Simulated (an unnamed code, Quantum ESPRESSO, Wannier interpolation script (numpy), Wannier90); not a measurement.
# Do two codes agree on the Hall response of FeCo?, part 2 of 2

The same cell of FeCo goes through two programs. Which numbers are robust?

unnamed code, and Quantum ESPRESSO with Wannier90; PBEsol, plane waves, spinors with spin–orbit coupling; Wannier interpolation.

So far. Step 4 (Berry-phase sums): On the meshes from coarse to fine the spin Hall component z:xy at 300 K reads 2, -3 and -2 (hbar/e) S/cm. The value is small, and the last step changes it by about 1. Step 5 (Self-consistent run, Quantum ESPRESSO): The run ends ferromagnetic, in the typed pattern.

### Step 8. Wannier90

Level of this step: PBEsol plane-wave DFT on spinors with spin-orbit coupling, PseudoDojo norm-conserving fully relativistic potentials; Wannier functions (Wannier90).

The subspace is chosen for smoothness across the zone with the frozen states kept; with no localisation steps the functions are the projections of the trial orbitals on that subspace.

File w.win:

```
num_wann = 36
num_bands = 74
exclude_bands = 1-16
dis_win_max = 68.15
dis_froz_max = 21.2
dis_num_iter = 100
dis_conv_tol = 1e-7
dis_mix_ratio = 0.8
num_iter = 0
conv_tol = 1e-6
conv_window = 4
num_print_cycles = 50
guiding_centres = true
spinors = true
spn_formatted = true
write_u_matrices = true
begin projections
f=0.500000,0.500000,0.500000:s;p;d
f=0.000000,0.000000,0.000000:s;p;d
end projections
begin unit_cell_cart
ang
 2.85700000 0.00000000 0.00000000
 0.00000000 2.85700000 0.00000000
 0.00000000 0.00000000 2.85700000
end unit_cell_cart
begin atoms_frac
Fe 0.50000000 0.50000000 0.50000000
Co 0.00000000 0.00000000 0.00000000
end atoms_frac
mp_grid = 5 5 5
begin kpoints
 0.0000000000 0.0000000000 0.0000000000
 0.0000000000 0.0000000000 0.2000000000
 0.0000000000 0.0000000000 0.4000000000
 ... (the rest of the uniform mesh)
end kpoints
```

Command:

```console
OMP_NUM_THREADS=1 mpirun -n 4 wannier90.x w > wannier90.out
```

The program printed:

```text
[excerpt: banners, tables of k-points and intermediate centres left out]
                                    SYSTEM
                                    ------
                              Lattice Vectors (Ang)
                    a_1     2.857000   0.000000   0.000000
                    a_2     0.000000   2.857000   0.000000
                    a_3     0.000000   0.000000   2.857000
                   Unit Cell Volume:      23.32012  (Ang^3)
                        Reciprocal-Space Vectors (Ang^-1)
                    b_1     2.199225   0.000000   0.000000
[...]
 All done: wannier90 exiting
```

Read from the output:

```yaml
gauge_invariant_spread: 19.65 Å²
diagonal_spread: 2.24e-6 Å²
off_diagonal_spread: 16.34 Å²
total_spread: 35.99 Å²
```

Interpolated by postw90 (geninterp) along a path through the zone, the model misses the run's bands near the Fermi energy by 8 meV r.m.s. (85 meV at most).

### Step 9. Interpolation on dense meshes

The same sums are made on Wannier90's model.

A script takes Wannier90's subspace and gauge as they are, with no iterations of its own, and reads the exact spin matrices. Pairs of states closer than 0.02 eV are damped in the spin and orbital sums (the key broadening serves the optics alone). Meshes are rounded to multiples of the Wannier mesh, and the results are averaged over the point group, which imposes its zeros and equalities. Vectors are given as (σ_yz, σ_zx, σ_xy). The axis is that of the majority spin, which the programs print as a positive magnetization (up less down electrons); the magnetic moment of electrons points against their spin, so papers that count along it give the other sign.

File berry.in:

```
seed = w
model = wannier90
reduce_mesh = true
fermi_energy = 18.20152
temperature = 300
threads = 4
electrons = 17
moments = 0.000 -0.000 2.846  -0.000 -0.000 1.807
meshes = 35 35 35  75 75 75  110 110 110
outer_window = 8.88 68.15
frozen_window = 8.88 21.2
broadening = 0.1
plane = -0.5 -0.5 -0.0  1 0 0  0 1 0
plane_points = 61
node_window = 0.2
node_mesh = 14
```

Command:

```console
python berry.py berry.in
```

The program printed:

```text
Wannier interpolation of Berry-phase quantities

 bands 74, functions 36, k-points 125 (5 5 5), neighbours 6
 states in the outer window: 64 to 73; frozen: 20 to 24
 subspace: Omega_I = 19.6500 A^2 [...]; least singular value of the projections 2.52e-01; [...]; share on the trial orbitals 0.9807
 total spread 35.9932 A^2
   n      centre (A)                     spread (A^2)
   1    1.4285    1.4285    1.4285     1.6543
   2    1.4285    1.4285    1.4285     1.6899
   3    1.4285    1.4285    1.4285     1.5855
   4    1.4285    1.4285    1.4285     1.6238
   5    1.4285    1.4285    1.4285     1.5855
   6    1.4285    1.4285    1.4285     1.6238
[...]
sums are averaged over 16 operations of the point group (8 with time reversal)
 Fermi level of the model for 17 electrons at 300 K: 18.2147 eV (+13 meV from the typed one)
 model ready after 81 s

 anomalous Hall conductivity at the Fermi level (S/cm)
   mesh            T = 0: yz          zx          xy    |  T: yz          zx          xy       seconds   points summed
   35   35   35          0.0         0.0      -220.2  |         0.0         0.0      -253.8     123.4     42875
   75   75   75          0.0         0.0      -296.0  |         0.0         0.0      -280.8     102.0     36000
  110  110  110          0.0         0.0      -269.3  |         0.0         0.0      -278.1     303.8    117000
 mesh 35 35 35: spin Hall z:xy x:yz y:zx       0.2     524.6     610.9; orbital    1712.7    1617.9    1624.3; Nernst   0.000   0.000   0.319
 mesh 75 75 75: spin Hall z:xy x:yz y:zx      -3.8     470.6     574.9; orbital    1668.1    1625.7    1581.0; Nernst   0.000   0.000   0.292
 mesh 110 110 110: spin Hall z:xy x:yz y:zx      -2.6     496.8     599.4; orbital    1696.2    1654.8    1609.4; Nernst   0.000   0.000   0.399
 largest part removed by the averaging on the shifted mesh 35 35 35 (noise of model and mesh): ahc 2, shc 74, ohc 61

 at the Fermi level, T = 300 K: states below 17.000, density of states 1.334 /eV a cell
 anomalous Nernst conductivity yz zx xy (A/(m K)):     0.000     0.000     0.399
 plasma energies xx yy zz (eV):    6.229    6.229    6.159
 spin moment of the model (muB):    0.000    0.000    4.590
 orbital moment about the atoms (muB):   0.0000   0.0000   0.1498
 spin Hall conductivity ((hbar/e) S/cm); rows current, columns field
   x         0.0        0.0        0.0
             0.0        0.0      496.8
             0.0     -599.4        0.0
   y         0.0        0.0     -496.8
             0.0        0.0        0.0
           599.4        0.0        0.0
   z         0.0       -2.6        0.0
             2.6        0.0        0.0
             0.0        0.0        0.0
 orbital (atom-centred) Hall conductivity ((hbar/e) S/cm); rows current, columns field
   x         0.0        0.0        0.0
             0.0        0.0     1654.8
             0.0    -1609.4        0.0
   y         0.0        0.0    -1654.8
             0.0        0.0        0.0
          1609.4        0.0        0.0
   z         0.0     1696.2        0.0
         -1696.2        0.0        0.0
             0.0        0.0        0.0
[...]
curvature map on 61 x 61 points: largest |Omega| x y z (A^2)        0.0        0.0       21.8

 touching points of neighbouring bands within 0.2 eV: 7 found (15 s; the search isn't exhaustive)
    k (fractional)              lower band  E-EF (eV)  Chern number
   0.3772  -0.0116   0.0000       19      -0.009 line or unresolved
  -0.0116   0.3772   0.0000       19      -0.009 line or unresolved
  -0.3602  -0.0163   0.0000       19       0.058 line or unresolved
  -0.0163  -0.3602   0.0000       19       0.058 line or unresolved
  -0.0121   0.3745   0.0000       19       0.001 line or unresolved
   0.3745  -0.0121   0.0000       19       0.001 line or unresolved
   0.0000   0.0000   0.4458       20      -0.178 line or unresolved

 done after 641 s
```

The job ended after 11 min (4 threads; peak memory 0.59 GiB; 37 min of CPU time).

The model follows the run's bands within 1.5 eV of the Fermi energy to 8 meV r.m.s. and 85 meV at worst, inside the 50 and 400 meV that were set as limits.

On the meshes from coarse to fine the Hall conductivity along the spin axis at 300 K reads -254, -281 and -278 S/cm. The last step changes it by under 1 %, so at the Fermi energy the sum has settled for this model.

On the meshes from coarse to fine the spin Hall component z:xy at 300 K reads 0, -4 and -3 (hbar/e) S/cm. The value is small, and the last step changes it by about 1.

### Step 10. Side by side

Potentials: norm-conserving in the unnamed code, norm-conserving in Quantum ESPRESSO (the same PseudoDojo files). Cutoffs 1040 and 1115.7 eV, self-consistent meshes 7×7×7 and 7×7×7, smearing 0.05 and 0.05 eV.

```csv
quantity,unnamed code,Quantum ESPRESSO
Hall conductivity along the spin axis (S/cm),-289,-278
Nernst conductivity along the spin axis (A/(m K)),0.36,0.4
spin Hall conductivity ((hbar/e) S/cm),-2,-3
"miss along the path near the Fermi energy, r.m.s. (eV)",0.005910,0.008
```

The runs together. The anomalous Hall conductivity by shift of the Fermi energy, zero at the neutral filling:

```csv
shift of the Fermi energy (eV),unnamed code (S/cm),Quantum ESPRESSO (S/cm)
-1.50,1349,1350
-1.40,360,306
-1.35,-37.4,-55.2
-1.25,-224,-260
-1.20,-393,-407
-1.10,-551,-525
-1.00,-297,-264
-0.95,-205,-208
-0.85,-233,-322
-0.75,-191,-140
-0.70,-150,-126
-0.60,-141,-141
-0.55,-136,-134
-0.45,-129,-130
-0.35,-118,-155
-0.30,-128,-185
-0.20,-219,-234
-0.10,-234,-229
-0.05,-256,-245
0.00,-289,-278
0.05,-302,-296
0.10,-253,-271
0.20,-47.9,-60
0.30,-273,-242
0.35,-641,-589
0.45,-643,-671
0.55,-311,-342
0.60,-314,-279
0.70,-218,-166
0.75,-33.3,-1.8
0.85,505,460
0.95,-172,60.4
1.00,-1131,-78.7
1.10,-769,-74
1.20,-63.3,-66.9
1.25,53.6,48.6
1.35,159,119
1.40,190,137
1.50,80.5,62.6
```

### Step 11. By hand

The volume an atom is 11.66 Å³, and its cube root, d = 2.27 Å, serves as a length scale. One conductance quantum over that length gives (e²/h)/d = 3.874×10⁻⁵ S / 2.27×10⁻⁸ cm = 1707 S/cm. The computed -278 S/cm is -0.16 of that. For a sample with a resistivity of 50 μΩ cm (σ = 2×10⁴ S/cm, a value assumed for the example) the Hall angle would be -278/20000 = -1.4 %.

### Step 12. What came out

```json
{"Hall conductivity along the spin axis, the unnamed code": "-289 S/cm", "Hall conductivity along the spin axis, Quantum ESPRESSO": "-278 S/cm", "spin Hall conductivity, the unnamed code": "-2 (hbar/e) S/cm", "spin Hall conductivity, Quantum ESPRESSO": "-3 (hbar/e) S/cm"}
```

In words: The Hall conductivities, -289 and -278, differ by 3.8 % of the larger. At the Fermi energy the spin Hall values are small in both programs, -2 and -3. In doubt for the unnamed code: the spin Hall value (its sign changes between the meshes; on the coarsest mesh the averaging over the point group removed a part that isn't small against it). A shift of the Fermi energy by ±0.1 eV moves the largest component of the unnamed-code model between -302 and -234 S/cm. Leaving out the off-diagonal position elements (the tight-binding limit) moves the Hall vector by 1.5 %. The Nernst value follows the slope of the Hall curve: the Mott formula on that slope gives 0.34 A/(m K) against 0.36 from the full integral. In doubt for Quantum ESPRESSO: the spin Hall value (its sign changes between the meshes; on the coarsest mesh the averaging over the point group removed a part that isn't small against it). Over the scan the two curves (xy) lie furthest apart at a shift of 1.05 eV (-1690 against -48.7), which is 97 % of the larger curve's peak. Both models are summed by one script on like meshes, so this tests the states and the Wannier functions, not the sum. The spin operators differ too: projected for the unnamed code, exact for Quantum ESPRESSO. postw90, at 0 K, on coarse meshes and at the typed Fermi energy, gives a spin Hall component z:xy of -26.1 on 25×25×25; sums at 0 K on such meshes scatter, so these are rough checks. The self-consistent runs give net moments of 4.54 and 4.54 μB a cell. In the results only the spin Hall component with the spin along the moments is given; where spin–orbit splittings are small, it also hangs on the damping of close pairs (0.02 eV here). Only the intrinsic part is computed; wherever there are carriers, scattering adds side-jump and skew parts of either sign. The typed magnetic state was kept; it was not shown to be the lowest, and a real sample may order otherwise.

[Logs and program files are shortened in this print: banners, set-up blocks, solver, clock and traceback lines can be left out without a mark of their own.]

[Logs are printed without paths, hosts, clocks, repeated set-up lines and the standing remarks that a program may print on its own settings, such as how far it seeks lower states.]

[Hosts, paths, dates, database ids (printed as entryN), source tags and the programs' standing remarks are cut or masked in the printed files.]

[Where a cell is said to come from a database of computed structures, the database is the Materials Project.]

[Lattice constants of own cells that a recipe calls measured were typed without a cited source.]

[This study's Quantum ESPRESSO runs used version 7.5.]
